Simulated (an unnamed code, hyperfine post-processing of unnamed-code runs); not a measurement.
# NaMnF3: working out a paramagnetic 23Na shift

A spin-polarised calculation (DFT, PBEsol+U, plane-wave PAW, default files (PAW set soft_2), collinear spin, scalar-relativistic; the unnamed code) with all Mn moments parallel (S = 2.5 each) puts a spin density ρ↑ − ρ↓ of 0.006965 e/Å³, counted along the moments, at one Na nucleus (8 Mn through links of 79 to 88° (6), 90 to 92° (4), 99 to 105° (4) and 118° (2)). Take g = 2, spin-only moments and Θ = 0 K (a pure Curie law); γ/2π of 23Na is 11.2688 MHz/T.

**Task.** Find the contact field, the hyperfine constant and the contact shift at 320 K and 380 K, supposing that the crystal is a paramagnet with these local moments at both.

1. A spin density ρ_s carries a moment density μB ρ_s, and the contact field is B_c = (2μ₀/3) μB ρ_s. For 1 e/Å³ that is 7.769 T, so B_c = 0.05411 T.

2. With H = A S·I summed over the ions, A = γB_c/(2πS) = 11.2688 × 0.05411 / 2.5 = 0.244 MHz.

3. In a field B0 the paramagnet reaches only a fraction of saturation, M/M_sat = g μB (S + 1) B0 / [3 k_B (T − Θ)]. At 320 K this is 4.8979e-03 per tesla, or 1.15 % at 2.35 T.

4. The shift is that fraction of B_c over B0, so B0 drops out: δ = 0.05411 × 4.8979e-03 × 10⁶ = 265 ppm at 320 K.

5. At 380 K it scales by (320 − Θ)/(380 − Θ) = 0.842, to 223 ppm.

6. The sign says that the spin at the nucleus is parallel to the Mn moments, as where half-filled orbitals delocalise onto the site. Over this level and the 2 others of the session's ladder with the same moment and an open gap (any hybrids aside), the field runs from 0.0160 to 0.0560 T. Spin flips in this cell gave a rough Θ of -107 K, not relied on, which would scale the first shift by 0.75. Orbital and pseudocontact parts are not included.

Measured cost: 37 s on 4 threads of Arm Neoverse V1, shared host (unnamed code, SCF and fields at the nuclei, PBEsol+U, spin-polarised, NaMnF3, 20 atoms, k-mesh 4×3×4, cutoff 420 eV).

[Hosts, paths, dates, database ids (printed as entryN), source tags and the programs' standing remarks are cut or masked in the printed files.]
